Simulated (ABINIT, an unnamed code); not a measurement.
# Quasiparticle gap of CaF2 (Fluorite) in ABINIT, part 2 of 2

How does a plane-wave GW calculation on CaF2 (Fluorite) run from the first input to the gap?

ABINIT 10.8.3.22 (patched build); LDA and many-body steps on it, plane waves. Known limits of the many-body steps: not at the basis limit; coarse k mesh.

So far. Step 2 (Ground state): The gap is indirect, with the least direct gap 0.26 eV higher. Step 3 (Bands along the symmetry lines): The gap is 6.948 eV, as in the run before at this level.

## 4. Empty states on the mesh, 4×4×4 mesh, 84 bands

Level of this step: DFT, LDA, plane waves, norm-conserving pseudopotentials (ABINIT).

The sums over transitions need many empty states on a uniform mesh; this step solves for them.

Contents of run.abi:

```
acell 3*1.0 Angstrom
rprim 
  0.000000000000 2.731000000000 2.731000000000
  2.731000000000 0.000000000000 2.731000000000
  2.731000000000 2.731000000000 -0.000000000000
ntypat 2
znucl 20 9
natom 3
typat 1 2 2
xred 
  0.000000000000 0.000000000000 0.000000000000
  0.250000000000 0.250000000000 0.250000000000
  0.750000000000 0.750000000000 0.750000000000
pp_dirpath "pseudos"
pseudos "Ca.upf, F.upf"
ecut 36
ngkpt 4 4 4
nshiftk 1
shiftk 0 0 0
kptopt 1
chksymbreak 0
iscf -2
irdden 1
istwfk *1
nband 84
nbdbuf 6
tolwfr 1e-09
nstep 60
prtvol 0
indata_prefix "in"
outdata_prefix "out"
tmpdata_prefix "tmp"
```

Run with:

```console
> abinit run.abi > log
```

Numbers of over 12 decimals in the logs are rounded to 6 here.

Output:

```text
.Version 10.8.3.22 of ABINIT. v10.8.2 released Aug 2026.

 Symmetries : space group Fm -3 m (#225); Bravais cF (face-center cubic)
[... echo of the input left out ...]
== DATASET  1 ==================================================================
-   mpi_nproc: 1, omp_nthreads: -1 (-1 if OMP is not activated)

--- !DatasetInfo
iteration_state: {dtset: 1, }
dimensions: {natom: 3, nkpt: 8, mband: 84, nsppol: 1, nspinor: 1, nspden: 1, mpw: 2874, }
cutoff_energies: {ecut:  36.0, pawecutdg:  -1.0, }
electrons: {nelect:   2.40000000E+01, charge:   0.00000000E+00, occopt:   1.00000000E+00, tsmear:   1.00000000E-02, }

 Real(R)+Recip(G) space primitive vectors, cartesian coordinates (Bohr,Bohr^-1):
 R(1)=  0.0000000  5.1608420  5.1608420  G(1)= -0.0968834  0.0968834  0.0968834
 R(2)=  5.1608420  0.0000000  5.1608420  G(2)=  0.0968834 -0.0968834  0.0968834
 R(3)=  5.1608420  5.1608420  0.0000000  G(3)=  0.0968834  0.0968834 -0.0968834
 Unit cell volume ucvol=  2.7491073E+02 bohr^3
 Angles (23,13,12)=  6.00000000E+01  6.00000000E+01  6.00000000E+01 degrees

 getcut: wavevector=  0.0000  0.0000  0.0000  ngfft=  40  40  40
         ecut(hartree)=     36.000   => boxcut(ratio)=   2.02912

--- Pseudopotential description ------------------------------------------------
- Ca Generated using ONCVPSP code by D. R. Hamann
- 20.00000  10.00000  180309                  znucl, zion, pspdat
12 -1012 2 -1 1724                            pspcod,pspxc,lmax,lloc,mmax
     nproj     2     2     2
  pspatm : epsatm=   12.51424511
         --- l  ekb(1:nproj) -->
             0   10.026170    0.975458
             1    2.942990    0.445396
             2   -3.490458   -1.115963
 pspatm: atomic psp has been read  and splines computed

- F Generated using ONCVPSP code by D. R. Hamann
-  9.00000   7.00000  201202                  znucl, zion, pspdat
12 -1012 2 -1 824                             pspcod,pspxc,lmax,lloc,mmax
     nproj     2     2     1
  pspatm : epsatm=    4.94580260
         --- l  ekb(1:nproj) -->
[...]
2   -2.364936
 pspatm: atomic psp has been read  and splines computed

--------------------------------------------------------------------------------

================================================================================
 prteigrs : about to open file out_EIG
 Non-SCF case, kpt    1 (  0.00000  0.00000  0.00000), residuals and eigenvalues=
  2.91E-10  2.95E-10  5.46E-10  1.04E-10  3.49E-10  6.27E-10  8.27E-11  3.50E-10
  5.92E-10  1.44E-10  2.05E-10  8.60E-10  2.33E-10  6.26E-10  9.32E-10  7.94E-11
  1.15E-10  3.74E-10  1.48E-10  3.61E-10  5.91E-10  3.40E-10  7.35E-11  7.05E-10
[...]
3.03E-08  1.01E-07  5.50E-07  3.82E-04
 -1.2773E+00 -6.8833E-01 -6.5831E-01 -5.8570E-01 -5.8570E-01 -5.8570E-01
 -5.1568E-02 -5.1568E-02 -5.1568E-02  1.8025E-02  1.8025E-02  1.8025E-02
  2.8283E-01  3.6068E-01  3.6068E-01  4.3939E-01  4.3939E-01  4.3939E-01
[...]
2.5917E+00  2.7063E+00  2.7063E+00  2.7243E+00  2.8473E+00  2.8473E+00
  2.8473E+00  2.9180E+00  2.9942E+00  2.9942E+00  2.9942E+00  3.1489E+00
 prteigrs : prtvol=0 or 1, do not print more k-points.

--- !ResultsGS
iteration_state: {dtset: 1, }
comment   : Summary of ground state results
lattice_vectors:
- [  0.0000000,   5.1608420,   5.1608420, ]
- [  5.1608420,   0.0000000,   5.1608420, ]
- [  5.1608420,   5.1608420,  -0.0000000, ]
lattice_lengths: [   7.29853,    7.29853,    7.29853, ]
lattice_angles: [ 60.000,  60.000,  60.000, ] # degrees, (23, 13, 12)
lattice_volume:   2.7491073E+02
convergence: {deltae:  0.000E+00, res2:  0.000E+00, residm:  9.943E-10, diffor:  0.000E+00, }
etotal    :  -8.80996353E+01
entropy   :   0.00000000E+00
fermie    :   2.74869346E-02
cartesian_stress_tensor: null
pressure_GPa: null
xred      :
- [  0.0000E+00,   0.0000E+00,   0.0000E+00, Ca]
- [  2.5000E-01,   2.5000E-01,   2.5000E-01,  F]
- [  7.5000E-01,   7.5000E-01,   7.5000E-01,  F]
cartesian_forces: null
force_length_stats: {min: null, max: null, mean: null, }

 Integrated electronic density in atomic spheres:
 ------------------------------------------------
 Atom  Sphere_radius  Integrated_density
[...]
================================================================================

 ----iterations are completed or convergence reached----

 Mean square residual over all n,k,spin=   37.738E-11; max=  99.432E-11
 reduced coordinates (array xred) for    3 atoms
[...]
0.250000000000      0.250000000000      0.250000000000
       0.750000000000      0.750000000000      0.750000000000

 cartesian coordinates (angstrom) at end:
    1      0.000000     0.000000     0.000000
    2      1.365500     1.365500     1.365500
    3      4.096500     4.096500     4.096500
 length scales=  1.889726125908  1.889726125908  1.889726125908 bohr
              =  1.000000000000  1.000000000000  1.000000000000 angstroms
 prteigrs : about to open file out_EIG
 Eigenvalues (hartree) for nkpt=   8  k points:
 kpt#   1, nband= 84, wtk=  0.01563, kpt=  0.0000  0.0000  0.0000 (reduced coord)
[...]
2.26670    2.27316    2.27316    2.57127    2.57127    2.57127    2.59165    2.59165
   2.59165    2.70630    2.70630    2.72428    2.84732    2.84732    2.84732    2.91800
   2.99421    2.99421    2.99421    3.14889
 prteigrs : prtvol=0 or 1, do not print more k-points.

== END DATASET(S) ==============================================================
================================================================================

 -outvars: echo values of variables after computation  --------
            nband          84
             nkpt           8
          spgroup         225
 [... the other variables as echoed above ...]

 Calculation completed.
```

Numbers from this step:

```
gap                                                           : 6.948 eV
k of the valence top                                          : 0.5, 0.5, 0
k of the conduction bottom                                    : 0, 0, 0
least direct gap                                              : 7.206 eV
k points computed                                             : 8
lowest point of the top converged band, above the valence top : 73.3676 eV
```

On this mesh the gap is 6.948 eV.

## 5. Screening, 4×4×4 mesh, 78 bands, screening to 176.9 eV

The RPA dielectric matrix is built and inverted for each q.

This step: RPA screening on LDA, plane waves, norm-conserving pseudopotentials.

run.abi: that of step 4 with these lines changed.

```diff
@@ -21,10 +21,11 @@
 chksymbreak 0
-iscf -2
-irdden 1
 istwfk *1
-nband 84
-nbdbuf 6
-tolwfr 1e-09
-nstep 60
-prtvol 0
+occopt 1
+irdwfk 1
+optdriver 3
+nband 78
+ecuteps 6.5
+inclvkb 2
+awtr 1
+symchi 1
 indata_prefix "in"
```

Run with:

```console
> abinit run.abi > log
```

Output:

```text
.Version 10.8.3.22 of ABINIT. v10.8.2 released Aug 2026.

 Symmetries : space group Fm -3 m (#225); Bravais cF (face-center cubic)
[... echo of the input left out ...]
== DATASET  1 ==================================================================
-   mpi_nproc: 1, omp_nthreads: -1 (-1 if OMP is not activated)

--- !DatasetInfo
iteration_state: {dtset: 1, }
dimensions: {natom: 3, nkpt: 8, mband: 78, nsppol: 1, nspinor: 1, nspden: 1, mpw: 2874, }
cutoff_energies: {ecut:  36.0, pawecutdg:  -1.0, }
electrons: {nelect:   2.40000000E+01, charge:   0.00000000E+00, occopt:   1.00000000E+00, tsmear:   1.00000000E-02, }

 SCREENING: Calculation of the susceptibility and dielectric matrices

 Based on a program developped by R.W. Godby, V. Olevano, G. Onida, and L. Reining.
 Incorporated in ABINIT by V. Olevano, G.-M. Rignanese, and M. Torrent.
.Using double precision arithmetic ; gwpc =  8

[... cell and pseudopotentials left out ...]
--------------------------------------------------------------------------------

 ==== K-mesh for the wavefunctions ====
 Number of points in the irreducible wedge :     8
[... list of points left out ...]
 Together with 48 symmetry operations and time-reversal symmetry
 yields    64 points in the full Brillouin Zone.

 ==== Q-mesh for the screening function ====
 Number of points in the irreducible wedge :     8
[... list of points left out ...]
 Together with 48 symmetry operations and time-reversal symmetry
 yields    64 points in the full Brillouin Zone.

 setmesh: FFT mesh size selected  =    27x   27x   27
          total number of points  =        19683

 vcoul_init : cutoff-mode = AUXILIARY_FUNCTION
 q-points for optical limit:   1
     1)      0.000010    0.000020    0.000030

- screening: taking advantage of time-reversal symmetry
- Maximum band index for partially occupied states nbvw = 12
- Remaining bands to be divided among processors   nbcw = 66
- Number of bands treated by each node ~66

 Number of electrons calculated from density =   24.0000; Expected =   24.0000
 average of density, n =  0.087301
 r_s =    1.3984
 omega_plasma =   28.5013 [eV]

 calculating chi0 at frequencies [eV] :
  1    0.000000E+00    0.000000E+00
  2    0.000000E+00    2.850135E+01

--------------------------------------------------------------------------------
  q-point number  1        q = ( 0.000000, 0.000000, 0.000000) [r.l.u.]
--------------------------------------------------------------------------------
[... chi0 elements left out ...]
 For q-point:  0.000010 0.000020 0.000030
  dielectric constant =   2.2426
  dielectric constant without local fields =   2.4250

  Average fulfillment of the sum rule on Im[epsilon] for q-point    1 :     53.59  [%]
[... wings left out ...]
  q-point number  2        q = ( 0.250000, 0.000000, 0.000000) [r.l.u.]
--------------------------------------------------------------------------------
[... chi0 elements left out ...]
  Average fulfillment of the sum rule on Im[epsilon] for q-point    2 :     66.02  [%]

 [... 6 further q-points ...]
```

Numbers from this step:

| Property | Result |
| --- | --- |
| ε∞ with local fields, on this mesh, along the program's q direction | 2.243 |
| the same without local fields | 2.425 |
| plasma frequency | 28.50 eV |
| plane waves in the screening matrix | 229 |

Local fields lower ε∞ by 8 %. On a Γ-centred mesh this coarse the value itself is usually too large, while a short band sum pulls it down.

## 6. Self-energy, 4×4×4 mesh, 78 bands, screening to 176.9 eV

The self-energy is evaluated for the states that the input lists, and the levels follow from it, in one-shot runs by the linearised quasiparticle equation.

This step: G0W0 on LDA, plane waves, norm-conserving pseudopotentials.

run.abi: that of step 5 with these lines changed.

```diff
@@ -24,8 +24,17 @@
 irdwfk 1
-optdriver 3
+optdriver 4
 nband 78
+gwcalctyp 0
+ecutsigx 36
+symsigma 1
+nkptgw 2
+kptgw 
+  0.5000000000 0.5000000000 0.0000000000
+  0.0000000000 0.0000000000 0.0000000000
+bdgw 
+  10 14
+  10 15
 ecuteps 6.5
-inclvkb 2
-awtr 1
-symchi 1
+irdscr 1
+ppmodel 1
 indata_prefix "in"
```

Run with:

```console
> abinit run.abi > log
```

Output:

```text
.Version 10.8.3.22 of ABINIT. v10.8.2 released Aug 2026.

 Symmetries : space group Fm -3 m (#225); Bravais cF (face-center cubic)
[... echo of the input left out ...]
== DATASET  1 ==================================================================
-   mpi_nproc: 1, omp_nthreads: -1 (-1 if OMP is not activated)

--- !DatasetInfo
iteration_state: {dtset: 1, }
dimensions: {natom: 3, nkpt: 8, mband: 78, nsppol: 1, nspinor: 1, nspden: 1, mpw: 2874, }
cutoff_energies: {ecut:  36.0, pawecutdg:  -1.0, }
electrons: {nelect:   2.40000000E+01, charge:   0.00000000E+00, occopt:   1.00000000E+00, tsmear:   1.00000000E-02, }

 SIGMA: Calculation of the GW corrections

 Based on a program developped by R.W. Godby, V. Olevano, G. Onida, and L. Reining.
 Incorporated in ABINIT by V. Olevano, G.-M. Rignanese, and M. Torrent.
.Using double precision arithmetic ; gwpc =  8

[... cell and pseudopotentials left out ...]
--------------------------------------------------------------------------------

 ==== K-mesh for the wavefunctions ====
 Number of points in the irreducible wedge :     8
[... list of points left out ...]
 Together with 48 symmetry operations and time-reversal symmetry
 yields    64 points in the full Brillouin Zone.

 ==== Q-mesh for screening function ====
 Number of points in the irreducible wedge :     8
[... list of points left out ...]
 Together with 48 symmetry operations and time-reversal symmetry
 yields    64 points in the full Brillouin Zone.

 vcoul_init : cutoff-mode = AUXILIARY_FUNCTION
 q-points for optical limit:   1
     1)      0.000010    0.000020    0.000030
 setmesh: FFT mesh size selected  =    40x   40x   40
          total number of points  =        64000

 Number of electrons calculated from density =   24.0000; Expected =   24.0000
 average of density, n =  0.087301
 r_s =    1.3984
 omega_plasma =   28.5013 [eV]

 === KS Band Gaps ===
  >>>> For spin  1
   Minimum direct gap =   7.2058 [eV], located at k-point      :   0.0000  0.0000  0.0000
   Fundamental gap    =   6.9483 [eV], Top of valence bands at :   0.5000  0.5000  0.0000
                                       Bottom of conduction at :   0.0000  0.0000  0.0000
 SIGMA fundamental parameters:
 PLASMON POLE MODEL  1
 number of plane-waves for SigmaX                 2741
 number of plane-waves for SigmaC and W            229
 number of plane-waves for wavefunctions          2741
 number of bands                                    78
 number of independent spin polarizations            1
 number of spinorial components                      1
 number of k-points in IBZ                           8
 number of q-points in IBZ                           8
 number of symmetry operations                      48
 number of k-points in BZ                           64
 number of q-points in BZ                           64
 number of frequencies for dSigma/dE                 9
 frequency step for dSigma/dE [eV]                0.25
 number of omega for Sigma on real axis              0
 max omega for Sigma on real axis  [eV]           0.00
 zcut for avoiding poles [eV]                     0.10

 EPSILON^-1 parameters (SCR file):
 dimension of the eps^-1 matrix on file            229
 dimension of the eps^-1 matrix used               229
 number of plane-waves for wavefunctions          2741
 number of bands                                    78
 number of q-points in IBZ                           8
 number of frequencies                               2
 number of real frequencies                          1
 number of imag frequencies                          1

 matrix elements of self-energy operator (all in [eV])

 Perturbative Calculation

--- !SelfEnergy_ee
iteration_state: {dtset: 1, }
kpoint     : [   0.500,    0.500,    0.000, ]
spin       : 1
KS_gap     :    7.900
QP_gap     :   12.568
Delta_QP_KS:    4.668
data: !SigmaeeData |
     Band     E0 <VxcDFT>   SigX SigC(E0)      Z dSigC/dE  Sig(E)    E-E0       E
       10   0.379 -22.250 -29.925   5.193   0.812  -0.232 -24.265  -2.015  -1.636
       11   0.379 -22.250 -29.925   5.193   0.812  -0.232 -24.265  -2.015  -1.636
       12   0.748 -22.832 -30.578   5.285   0.811  -0.232 -24.828  -1.996  -1.248
       13   8.648 -13.450  -7.309  -3.088   0.875  -0.143 -10.778   2.672  11.320
       14  10.204 -15.967  -8.353  -3.646   0.871  -0.148 -12.511   3.456  13.660

--- !SelfEnergy_ee
iteration_state: {dtset: 1, }
kpoint     : [   0.000,    0.000,    0.000, ]
spin       : 1
KS_gap     :    7.206
QP_gap     :   10.876
Delta_QP_KS:    3.670
data: !SigmaeeData |
     Band     E0 <VxcDFT>   SigX SigC(E0)      Z dSigC/dE  Sig(E)    E-E0       E
       10   0.490 -22.410 -30.152   5.221   0.812  -0.232 -24.457  -2.047  -1.556
       11   0.490 -22.410 -30.152   5.221   0.812  -0.232 -24.457  -2.047  -1.556
       12   0.490 -22.410 -30.152   5.221   0.812  -0.232 -24.457  -2.047  -1.556
       13   7.696 -10.137  -5.238  -3.070   0.888  -0.127  -8.514   1.623   9.319
       14   9.815 -14.791  -7.132  -3.725   0.873  -0.145 -11.356   3.435  13.250
       15   9.815 -14.791  -7.132  -3.725   0.873  -0.145 -11.356   3.435  13.250

== END DATASET(S) ==============================================================
================================================================================

 -outvars: echo values of variables after computation  --------
           etotal      0.0000000000E+00
            nband          78
             nkpt           8
          spgroup         225
 [... the other variables as echoed above ...]

 Calculation completed.
```

This step gave:

* G0W0 gap on the points computed: 10.57 eV
* starting gap on the mesh: 6.948 eV
* k of the valence top: 0.5, 0.5, 0
* k of the conduction bottom: 0, 0, 0
* Z at the valence top: 0.811
* Z at the conduction bottom: 0.888
* least direct G0W0 gap on the computed points: 10.88 eV

The gap on the mesh goes from 6.95 eV to 10.57 eV, a correction of +3.62 eV.

Limits: finite bands, cutoff and mesh; coarse k mesh. v1 is the top filled band, c1 the lowest empty one. Levels before and after the correction, in eV, zero at the valence-band top of each column:

```csv
,conduction bottom,valence top
Kohn-Sham,6.95,0.00
G0W0,10.57,0.00
```

```csv
,level,energy (eV)
Kohn-Sham,(0.5 0.5 0) v3-v2,-0.369
Kohn-Sham,(0.5 0.5 0) v1,0.000
Kohn-Sham,(0.5 0.5 0) c1,7.900
Kohn-Sham,(0.5 0.5 0) c2,9.456
Kohn-Sham,Γ v3-v1,-0.257
Kohn-Sham,Γ c1,6.948
Kohn-Sham,Γ c2-c3,9.067
G0W0,(0.5 0.5 0) v3-v2,-0.388
G0W0,(0.5 0.5 0) v1,0.000
G0W0,(0.5 0.5 0) c1,12.568
G0W0,(0.5 0.5 0) c2,14.908
G0W0,Γ v3-v1,-0.308
G0W0,Γ c1,10.567
G0W0,Γ c2-c3,14.498
```

## 8. Outcome

```
LDA gap              : 6.95 eV, indirect
G0W0 gap on the mesh : 10.57 eV
GW settings          : 4×4×4 mesh, 78 bands, screening to 176.9 eV, Godby-Needs plasmon pole
known limits         : not at the basis limit; coarse k mesh
```

**Reading.** G0W0 moves the gap on the mesh from 6.95 eV to 10.57 eV (+3.62 eV), with Z of 0.81 and 0.89 at the edges. Local fields lower the RPA ε∞ on this mesh from 2.42 to 2.24; a Γ-centred mesh this coarse tends to raise both, most where the direct gap is narrow, while a short band sum lowers them. Only 2 of the mesh's irreducible points were corrected, so a valley elsewhere could overtake. Bands and cutoff are finite, so the gap is not at the basis limit. The miss can reach some tenths of an eV and take either sign; the mesh is an error of its own. In the G0W0 run levels were corrected at 2 k points alone, so a gap called «on the mesh» is the least over those, and an edge elsewhere would be missed. The 4×4×4 mesh is coarse for this cell, which bears on the long-range parts of exchange and screening.

[Paths, hosts, dates, memory and timing lines, banners, echoed tables and standing remarks are left out of the program output.]

[Logs are printed without paths, hosts, clocks, repeated set-up lines and the standing remarks that a program may print on its own settings, such as how far it seeks lower states.]

[Runs of the session that timed out or met a known fault of the program may be left out.]

[Hosts, paths, dates, database ids (printed as entryN), source tags and the programs' standing remarks are cut or masked in the printed files.]

[G0W0 gaps are taken among the corrected bands and points alone; a level outside them can change the order at an edge.]

[Where the unnamed code stands beside ABINIT at settings called matched, ABINIT's density can come from a denser mesh and the files from another edition; pairs whose starting gaps differed by over 0.03 eV were left out, so agreement reads better than it is.]
